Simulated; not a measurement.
# V_Ge in ThGeO4 (I4_1/amd), charge 0

Aim: the structure, spin and electronic states of V_Ge in ThGeO4 (I4_1/amd) with charge 0. The model is a cell of 48 host atoms with 1 Ge taken out.

Main program and level: unnamed code; plane-wave PAW DFT, PBEsol and r2SCAN; relaxation and single points of a defect supercell.

This is a report of a sequence of runs, with most program output left out.

## Step 1: The structure

The cell holds 47 atoms: 8 Th, 7 Ge and 32 O. Its edges and angles: a = 9.748 Å, b = 9.748 Å, c = 10.235 Å, α = 58.3°, β = 58.3°, γ = 63.3°. It derives from ThGeO4 (space group I4_1/amd). Nearest the centre at fractional (0.500, 0.500, 0.500): O29 at 1.76 Å, O33 at 1.76 Å, O46 at 1.76 Å, O18 at 1.76 Å, Th2 at 3.27 Å, Th4 at 3.27 Å, O20 at 3.62 Å, O25 at 3.62 Å.

Screening for the image-charge correction: ε∞ = (3.93, 3.93, 4.27), ε0 = (14.55, 14.55, 13.71), from a response run on this crystal (DFPT, PBEsol) at that run's own cell.

The cell's shortest repeat is 9.7 Å.

The run is spin-polarised, with the moment locked to 2 μB.

## Step 2: Relaxing the atoms, PBEsol

Random displacements of about 0.05 Å break the site symmetry at the start, so that the relaxation can reach a distorted minimum if there is one. Forces are taken at the zone centre alone. The moment is locked at 2 μB to get this spin state; other moments, where tried, are runs of their own.

The input, q0_M2.relax/input.yaml:

```yaml
crystal:
  lattice:
    - [0.0, 7.23753662, 6.53044721]
    - [7.23753662, 0.0, 6.53044721]
    - [7.23753662, 7.23753662, 0.0]
  atoms:
    - { symbol: Th, position: [0.0, 0.0, 0.5] }
    - { symbol: Th, position: [0.25, 0.25, 0.75] }
    - { symbol: Th, position: [0.5, 0.5, 0.0] }
    - { symbol: Th, position: [0.75, 0.75, 0.25] }
    - { symbol: Th, position: [0.125, 0.625, 0.375] }
    - { symbol: Th, position: [0.375, 0.875, 0.625] }
    - { symbol: Th, position: [0.625, 0.125, 0.875] }
    - { symbol: Th, position: [0.875, 0.375, 0.125] }
    - { symbol: Ge, position: [0.125, 0.625, 0.875] }
    - { symbol: Ge, position: [0.375, 0.875, 0.125] }
    - { symbol: Ge, position: [0.625, 0.125, 0.375] }
    - { symbol: Ge, position: [0.875, 0.375, 0.625] }
    - { symbol: Ge, position: [0.0, 0.0, 0.0] }
    - { symbol: Ge, position: [0.25, 0.25, 0.25] }
    - { symbol: Ge, position: [0.75, 0.75, 0.75] }
    - { symbol: O, position: [0.00179468, 0.81917169, 0.18082831] }
    - { symbol: O, position: [0.25179468, 0.06917169, 0.43082831] }
    - { symbol: O, position: [0.50179468, 0.31917169, 0.68082831] }
    - { symbol: O, position: [0.75179468, 0.56917169, 0.93082831] }
    - { symbol: O, position: [0.12679468, 0.44417169, 0.87320532] }
    - { symbol: O, position: [0.37679468, 0.69417169, 0.12320532] }
    - { symbol: O, position: [0.62679468, 0.94417169, 0.37320532] }
    - { symbol: O, position: [0.87679468, 0.19417169, 0.62320532] }
    - { symbol: O, position: [0.19417169, 0.87679468, 0.30582831] }
    - { symbol: O, position: [0.44417169, 0.12679468, 0.55582831] }
    - { symbol: O, position: [0.69417169, 0.37679468, 0.80582831] }
    - { symbol: O, position: [0.94417169, 0.62679468, 0.05582831] }
    - { symbol: O, position: [0.06917169, 0.25179468, 0.24820532] }
    - { symbol: O, position: [0.31917169, 0.50179468, 0.49820532] }
    - { symbol: O, position: [0.56917169, 0.75179468, 0.74820532] }
    - { symbol: O, position: [0.81917169, 0.00179468, 0.99820532] }
    - { symbol: O, position: [0.24820532, 0.43082831, 0.25179468] }
    - { symbol: O, position: [0.49820532, 0.68082831, 0.50179468] }
    - { symbol: O, position: [0.74820532, 0.93082831, 0.75179468] }
    - { symbol: O, position: [0.99820532, 0.18082831, 0.00179468] }
    - { symbol: O, position: [0.12320532, 0.80582831, 0.69417169] }
    - { symbol: O, position: [0.37320532, 0.05582831, 0.94417169] }
    - { symbol: O, position: [0.62320532, 0.30582831, 0.19417169] }
    - { symbol: O, position: [0.87320532, 0.55582831, 0.44417169] }
    - { symbol: O, position: [0.05582831, 0.37320532, 0.62679468] }
    - { symbol: O, position: [0.30582831, 0.62320532, 0.87679468] }
    - { symbol: O, position: [0.55582831, 0.87320532, 0.12679468] }
    - { symbol: O, position: [0.80582831, 0.12320532, 0.37679468] }
    - { symbol: O, position: [0.18082831, 0.99820532, 0.81917169] }
    - { symbol: O, position: [0.43082831, 0.24820532, 0.06917169] }
    - { symbol: O, position: [0.68082831, 0.49820532, 0.31917169] }
    - { symbol: O, position: [0.93082831, 0.74820532, 0.56917169] }
  host:
    repeats: [1, 1, 1]
    atoms:
      - { symbol: Th, position: [0.0, 0.0, 0.5] }
      - { symbol: Th, position: [0.25, 0.25, 0.75] }
      # ... 46 more atoms of the perfect host
basis:
  ecutwfc: 420
  xc_grid: 2
hamiltonian:
  xc: pbesol
kpoints:
  mp_grid: { grid: [1, 1, 1] }
magnetization:
  spin_polarized: true
  initial_magnetization: 2
  spin_locking: { lock_magnetization: hard }
scf:
  occupations: { method: fixed }
  max_iter: 60
output:
  forces: true
  charged_corrections:
    epsilon: [3.93, 3.93, 4.27]
    static_epsilon: [14.55, 14.55, 13.71]
    defect_position: [0.5, 0.5, 0.5]
relax:
  f_tol: 0.02
  max_steps: 80
  random_displacement: { amplitude: 0.05, seed: 1971 }
checkpoint:
  write: "../q0_M2.relax.run"
  compress: false
  write_wavefunctions: true
  write_every: 100000
```

On the command line:

```sh
dft run input.yaml --threads 4 --pin off --max-ram 7536MiB --backend cpu --events-out ev --progress --plain --runs-dir out
```

The job ended after 5.4 min (4 threads of Arm Neoverse V1, shared host; peak memory 1.4 GiB).

Relaxation path:

```csv
step,energy less that of the first step (eV),largest force component (eV/Å)
1,0.0000,2.2179
2,-0.5509,2.1626
3,-1.3277,0.5248
4,-1.3879,0.6760
5,-1.4072,0.6786
6,-1.3968,0.6906
7,-1.4699,0.1670
8,-1.4777,0.0772
9,-1.4585,0.4388
10,-1.4790,0.0248
11,-1.4788,0.0234
12,-1.4792,0.0122
```

Relaxation steps 6, 9, 11 were tried and not accepted.

The atoms that moved most (Å, from the sites as typed, ahead of the random displacement, the mean shift of all atoms taken out):

| atom | dx | dy | dz | length |
| --- | --- | --- | --- | --- |
| O29 | -0.008 | 0.012 | -0.197 | 0.197 |
| O18 | -0.009 | -0.012 | -0.195 | 0.196 |
| O33 | 0.063 | -0.001 | 0.155 | 0.167 |
| O46 | -0.055 | 0.001 | 0.151 | 0.161 |
| Th6 | -0.109 | 0.000 | 0.034 | 0.114 |
| Th8 | 0.101 | 0.000 | 0.033 | 0.106 |
| Th4 | 0.002 | -0.001 | -0.080 | 0.080 |
| Ge11 | 0.035 | 0.000 | 0.045 | 0.057 |

The largest force component ends at 0.0122 eV/Å, within the tolerance of 0.02 eV/Å. The energy fell by 1.48 eV, counted from the randomly displaced start.

The atoms nearest to the centre after the run:

```csv
atom,distance (Å)
O18,1.893
O29,1.896
O33,1.905
O46,1.914
Th4,3.182
Th2,3.234
O39,3.648
O42,3.650
O20,3.658
O25,3.675
```

## Step 3: Single point on the relaxed structure

The relaxed structure is kept and the sampling changed to a 2×2×2 shifted mesh. This run also reports how far each state near the gap is spread, and the spin density at the nuclei.

The sampling is now a 2×2×2 shifted mesh.

The input, q0_M2.point/input.yaml:

```yaml
crystal:
  checkpoint: "../q0_M2.relax.run"
  host: checkpoint
basis:
  ecutwfc: 420
  xc_grid: 2
hamiltonian:
  xc: pbesol
kpoints:
  mp_grid: { grid: [2, 2, 2], shift: [0.5, 0.5, 0.5] }
magnetization:
  spin_polarized: true
  initial_magnetization: 2
  spin_locking: { lock_magnetization: hard }
scf:
  occupations: { method: fermi_dirac, width: 0.01 }
  max_iter: 60
output:
  forces: true
  eigenvalues: true
  charged_corrections:
    epsilon: [3.93, 3.93, 4.27]
    static_epsilon: [14.55, 14.55, 13.71]
    defect_position: [0.5, 0.5, 0.5]
  eigenstates: { localisation: true }
  populations: true
  efg: {}
  band_densities: [{ bands: [v1, v1] }, { bands: [c1, c1] }]
  write_density: true
  write_potential: true
  volumetric_format: npy
checkpoint:
  read: "../q0_M2.relax.run"
  write: "../q0_M2.point.run"
  compress: false
  write_wavefunctions: false
  write_every: 100000
```

Wall time 28 min (4 threads); peak memory 5.5 GiB.

Under PBEsol at a 2×2×2 shifted mesh the largest force component on this structure is 0.24 eV/Å, so it isn't at rest in these settings.

From eigenstates.tsv, first k-point; energies on the run's zero. The participation number counts the atoms that a state is spread over, of 47; bands count from 0.

| spin | band | energy (eV) | occupation | participation | largest share on | share |
| --- | --- | --- | --- | --- | --- | --- |
| down | 186 | 6.902 | 1.00 | 28.1 | O31 | 0.06 |
| down | 187 | 6.985 | 1.00 | 24.2 | O46 | 0.08 |
| down | 188 | 7.035 | 1.00 | 20.1 | O30 | 0.09 |
| down | 189 | 7.065 | 1.00 | 19.8 | O18 | 0.11 |
| down | 190 | 7.098 | 1.00 | 9.8 | O29 | 0.21 |
| down | 191 | 7.126 | 0.99 | 17.1 | O29 | 0.13 |
| down | 192 | 7.219 | 0.01 | 11.7 | O33 | 0.23 |
| down | 193 | 7.345 | 0.00 | 6.1 | O29 | 0.30 |
| down | 194 | 7.610 | 0.00 | 4.3 | O18 | 0.34 |
| down | 195 | 11.538 | 0.00 | 42.6 | Ge13 | 0.04 |
| down | 196 | 12.159 | 0.00 | 26.8 | Ge13 | 0.08 |
| up | 188 | 6.864 | 1.00 | 19.9 | O33 | 0.13 |
| up | 189 | 6.910 | 1.00 | 22.8 | O40 | 0.08 |
| up | 190 | 6.970 | 1.00 | 16.8 | O32 | 0.11 |
| up | 191 | 7.005 | 1.00 | 15.9 | O33 | 0.15 |
| up | 192 | 7.046 | 1.00 | 8.7 | O46 | 0.28 |
| up | 193 | 7.091 | 1.00 | 15.1 | O46 | 0.18 |
| up | 194 | 7.378 | 0.00 | 5.4 | O46 | 0.35 |
| up | 195 | 11.521 | 0.00 | 42.5 | Ge13 | 0.04 |
| up | 196 | 12.143 | 0.00 | 26.9 | Ge13 | 0.08 |
| up | 197 | 12.274 | 0.00 | 18.0 | Th3 | 0.13 |
| up | 198 | 12.377 | 0.00 | 20.6 | Th3 | 0.11 |

Löwdin populations of the atoms near the centre, and their excess over far atoms of the same element, which can also hold differences between inequivalent host sites (the log counts sites from 0):

| atom | distance from the centre (Å) | electrons | excess |
| --- | --- | --- | --- |
| O18 | 1.89 | 6.290 | -0.312 |
| O29 | 1.90 | 6.290 | -0.312 |
| O33 | 1.90 | 6.333 | -0.269 |
| O46 | 1.91 | 6.337 | -0.265 |
| Th4 | 3.18 | 10.859 | 0.028 |
| Th2 | 3.23 | 10.895 | 0.064 |
| O39 | 3.65 | 6.590 | -0.012 |
| O42 | 3.65 | 6.591 | -0.011 |

The largest moments in the atoms' spheres: O29 0.67, O18 0.67, O46 -0.24, O44 0.08, O25 0.06, O31 0.06 μB.

Isotropic hyperfine couplings from the contact spin densities (Fermi contact term with core polarisation, no dipolar part), the largest:

```csv
atom,isotope,distance from the centre (Å),contact spin density (e/Å³),A (MHz)
Th2,229Th,3.23,4.48,47.8
Th8,229Th,3.90,-4.21,-44.9
Th4,229Th,3.18,1.52,16.3
Th7,229Th,3.94,1.50,16.1
O29,17O,1.90,0.354,-15.9
O18,17O,1.89,0.354,-15.9
Th5,229Th,3.94,1.45,15.5
Th6,229Th,3.87,-1.31,-14.0
O40,17O,4.42,0.175,-7.9
O37,17O,4.42,0.172,-7.7
```

Spin density in the bc plane at fractional x = 0.500, through the centre, with atoms of Th and O within 0.45 Å of it.

Values in units of 1e-1 e/Å³, 13 rows by 16 columns, each cell a mean:
```
 0.0  0.0  0.0  0.0  0.0  0.0  0.0  0.0  0.0  0.0  0.0  0.0  0.0  0.0  0.0  0.0
 0.0  0.0  0.0  0.0  0.0  0.0  0.0  0.0  0.0  0.0  0.0  0.0  0.0  0.0  0.0  0.0
 0.0  0.0  0.1  0.5  0.5  0.0  0.0  0.0  0.0  0.0  0.0  0.0  0.0  0.0  0.0  0.0
 0.0  0.0  0.0  1.1  5.5  2.5  0.2  0.0  0.0  0.0  0.0  0.0  0.0  0.0  0.0  0.0
 0.0  0.0  0.0  0.0  1.2  6.0  1.3  0.1  0.0  0.0  0.0  0.0  0.0  0.0  0.0  0.0
 0.1  0.1  0.1  0.0  0.0  0.2  0.3  0.1  0.0 -0.2  0.1  0.2 -0.1  0.0  0.0  0.0
 0.0  0.1  0.1  0.1  0.0  0.0  0.0  0.0  0.0 -0.1 -1.6 -0.7 -0.9 -0.1  0.0  0.0
 0.0  0.0  0.0  0.0  0.0  0.0  0.0  0.0  0.0  0.0  0.0  0.1  0.0 -0.1  0.0  0.0
 0.0  0.0  0.0  0.0  0.0  0.0  0.0  0.0  0.0  0.0  0.0  0.0  0.0  0.0  0.0  0.0
 0.0  0.0  0.0  0.0  0.0  0.0  0.0  0.0  0.0  0.0  0.0  0.0  0.0  0.0  0.0  0.0
 0.0  0.0  0.0  0.0  0.0  0.0  0.0  0.0  0.0  0.0  0.0  0.0  0.0  0.1  0.0  0.0
 0.0  0.0  0.0  0.0  0.0  0.0  0.0  0.0  0.0  0.0  0.0  0.0  0.0  0.0  0.1  0.1
 0.0  0.0  0.0  0.0  0.0  0.0  0.0  0.0  0.0  0.0  0.0  0.0  0.0  0.0  0.0  0.0
```
Columns run along b (9.7 Å), rows up along c (10.2 Å). Atoms in or near the plane, at fractional coordinates: Th at (0.50, 0.00), O at (0.30, 0.69), O at (0.12, 0.56), O at (0.70, 0.49).

Electrostatic potential energy in the bc plane at fractional x = 0.500, through the centre, with atoms of Th and O within 0.45 Å of it. With pseudopotentials it is smooth inside the atoms' cores, unlike the true potential.

Ten even steps from '0' (-37 eV) to '9' (16 eV), each cell a mean:
```
876557888873000016899998888
876435789987410016899999999
987544678998764347899999999
998766678999988778888999999
999887788999999988875799999
999998657999999999985489999
999999401599999999987679999
999999720179999999887778899
999999973269999999886556789
976899999899999998886433578
862379999999999984357533468
884248999999999993004765567
887668999999999997201787778
888777899999999999855898888
998877889999999999999999999
999888889999999999999999999
999999999999999999999999999
999999999999999999999999999
999999999999999999999988999
999999999888899999998863589
999999998876678999998763259
999987788751125789998776458
888885468740000478999877788
877777558850000047999988888
```
Columns run along b (9.7 Å; values clipped at the 3rd and 97th percentile), rows up along c (10.2 Å). Atoms in or near the plane, at fractional coordinates: Th at (0.50, 0.00), O at (0.30, 0.69), O at (0.12, 0.56), O at (0.70, 0.49).

Valence density in the bc plane at fractional x = 0.500, through the centre, with atoms of Th and O within 0.45 Å of it. It is the smooth field of the valence electrons, not physical close to the nuclei.

Ten steps, logarithmic in the rise over the least value, from '0' (0.0 e/Å³) to '9' (6.3 e/Å³), each cell a mean:
```
334554454335665664211101223
345555432223566664211000123
344555431111245554332100012
233344431000112333455320001
111234443100001112467642000
000124676310000001357753100
000024799741000000135654200
111113699962000000123443211
333211368863100112224554322
456531124542100234444565432
468863111121000257875556543
357875200000000148997545543
335665310000000026898633443
323444310000000012577532233
322233211000000000234321123
221112221100000000011111011
010001222210000000000111000
000000123321000000001222100
000000123332100000012355421
100111112333211111112467752
211233322244432222222467874
311356643356665333332346765
322357764456666533332234454
333345765456656653222122333
```
Columns run along b (9.7 Å), rows up along c (10.2 Å). Atoms in or near the plane, at fractional coordinates: Th at (0.50, 0.00), O at (0.30, 0.69), O at (0.12, 0.56), O at (0.70, 0.49).

## Step 4: Levels and charges at this geometry, r2SCAN

r2SCAN on the same structure is run to see how far the result rests on the functional, though not on the errors that semilocal functionals share; the sampling changes too, to the zone centre alone, so differences hold both changes. This run also reports how far each state near the gap is spread, and the spin density at the nuclei.

The sampling is now the zone centre alone.

q0_M2.r2scan/input.yaml, as its differences from q0_M2.point/input.yaml of step 3:

```diff
@@ -4,8 +4,8 @@
 basis:
-  ecutwfc: 420
+  ecutwfc: 500
   xc_grid: 2
 hamiltonian:
-  xc: pbesol
+  xc: r2scan
 kpoints:
-  mp_grid: { grid: [2, 2, 2], shift: [0.5, 0.5, 0.5] }
+  mp_grid: { grid: [1, 1, 1] }
 magnetization:
@@ -32,4 +32,3 @@
 checkpoint:
-  read: "../q0_M2.relax.run"
-  write: "../q0_M2.point.run"
+  write: "../q0_M2.r2scan.run"
   compress: false
```

It took 1.9 min on 4 threads; peak memory 1.9 GiB.

Under r2SCAN at the zone centre alone the largest force component on this structure is 1.26 eV/Å, so it isn't at rest in these settings.

Under r2SCAN at the zone centre alone, the highest filled state is spin down, spread over 17 of 47 atoms, and the lowest empty one, 0.35 eV above it, is spin up, spread over 5 of 47 atoms.

The largest moments in the atoms' spheres: O29 0.79, O18 0.79, O33 0.47, O46 -0.37, O44 0.07, O20 -0.05 μB.

Isotropic hyperfine couplings from the contact spin densities (Fermi contact term with core polarisation, no dipolar part), the largest:

```
atom  isotope  distance from the centre (Å)  contact spin density (e/Å³)  A (MHz)
 Th6    229Th                          3.87                         5.66     60.4
 Th8    229Th                          3.90                        -4.67    -49.8
 O29      17O                          1.90                        0.885    -39.8
 O18      17O                          1.89                        0.885    -39.7
 Th2    229Th                          3.23                         2.93     31.2
```

Spin density in the bc plane at fractional x = 0.500, through the centre, with atoms of Th and O within 0.45 Å of it.

Ten even steps from '0' (0.0 e/Å³) to '9' (1.2 e/Å³), each cell a mean:
```
000000000000000000000000000
000000000000000000000000000
000000000000000000000000000
000000000000000000000000000
000000000000000000000000000
000001220000000000000000000
000000383100000000000000000
000000028920000000000000000
000000003830000000000000000
000000000110000000000000000
000000000000000000120000000
000000000000000001363000000
000000000000000001432000000
000000000000000000010000000
000000000000000000000000000
000000000000000000000000000
000000000000000000000000000
000000000000000000000000000
000000000000000000000000000
000000000000000000000000000
000000000000000000000000000
000000000000000000000000000
000000000000000000000000000
000000000000000000000000000
```
Columns run along b (9.7 Å), rows up along c (10.2 Å). Atoms in or near the plane, at fractional coordinates: Th at (0.50, 0.00), O at (0.30, 0.69), O at (0.12, 0.56), O at (0.70, 0.49).

From the caveats of place-levels on the PBEsol run of this state at a 2×2×2 shifted mesh, each cut to its opening words:

- charge 0 (2 μB): its alignment with the host at atomic sites is doubtful: the cell is too small to show whether the defect's potential has decayed: take a larger one
- charge 0 (2 μB): flagged: stability check not made

## Step 5: Outcome

```json
{
 "charge": "0",
 "total moment": "2.00 μB, locked in the input",
 "energy gained in the first finished relaxation of this state as set up": "1.48 eV, from the randomly displaced start",
 "largest displacement from the ideal sites (PBEsol)": "0.20 Å",
 "atoms nearest to the centre (PBEsol)": "O 1.89, O 1.90, O 1.90, O 1.91, Th 3.18, Th 3.23 Å",
 "states at the filling edge (PBEsol, 2×2×2 shifted mesh)": "filled in part",
 "largest moment in an atom's sphere (PBEsol, 2×2×2 shifted mesh)": "0.67 μB on O29; 1 other comes within a tenth of that",
 "highest filled state at the first k-point (r2SCAN, zone centre alone)": "spin down, spread over 17 of 47 atoms",
 "lowest empty state at the first k-point (r2SCAN, zone centre alone)": "0.35 eV above it, spin up, spread over 5 of 47 atoms",
 "largest moment in an atom's sphere (r2SCAN, zone centre alone)": "0.79 μB on O29; 1 other comes within a tenth of that"
}
```

What this shows: At charge 0 the cell relaxes by 1.48 eV from its start (a figure that depends in part on that start) in its first finished relaxation; after the last one (PBEsol) atoms stand up to 0.20 Å from the ideal sites; at the first k-point (r2SCAN, zone centre alone) the highest filled state is spread over 17 of 47 atoms and the lowest empty one lies 0.35 eV above it. place-levels (PBEsol) holds charge 0 at 2 μB (lowest) and 0 μB (0.19 eV over the lowest), and puts (0/−1) at 0.07 eV above the valence top, with a gap of 3.90 eV. The energy fell by 1.479 eV from the randomly displaced start; against the sites as typed, O29 ends farthest off, by 0.20 Å, once the mean shift is taken out. Under PBEsol at a 2×2×2 shifted mesh the largest force component on this structure is 0.24 eV/Å, so it isn't at rest in these settings. Under PBEsol at a 2×2×2 shifted mesh, some levels at the filling edge are filled in part, under a smearing of 0.01 eV. Keep in mind (PBEsol results): PBEsol makes the gap too small and tends to spread out bound carriers; spin–orbit coupling, which can matter with heavy atoms, is left out; force components of up to 0.24 eV/Å remain in a run at the final settings.

[Logs are printed without paths, hosts, clocks, repeated set-up lines and the standing remarks that a program may print on its own settings, such as how far it seeks lower states.]

[Hosts, paths, dates, database ids (printed as entryN), source tags and the programs' standing remarks are cut or masked in the printed files.]

[A defect's name tells the site on which it was built; relaxed atoms can leave that site.]

[For some hosts the program warned that the k-mesh of the response run may be too coarse for force constants and the static dielectric constant; such warnings are not shown here.]
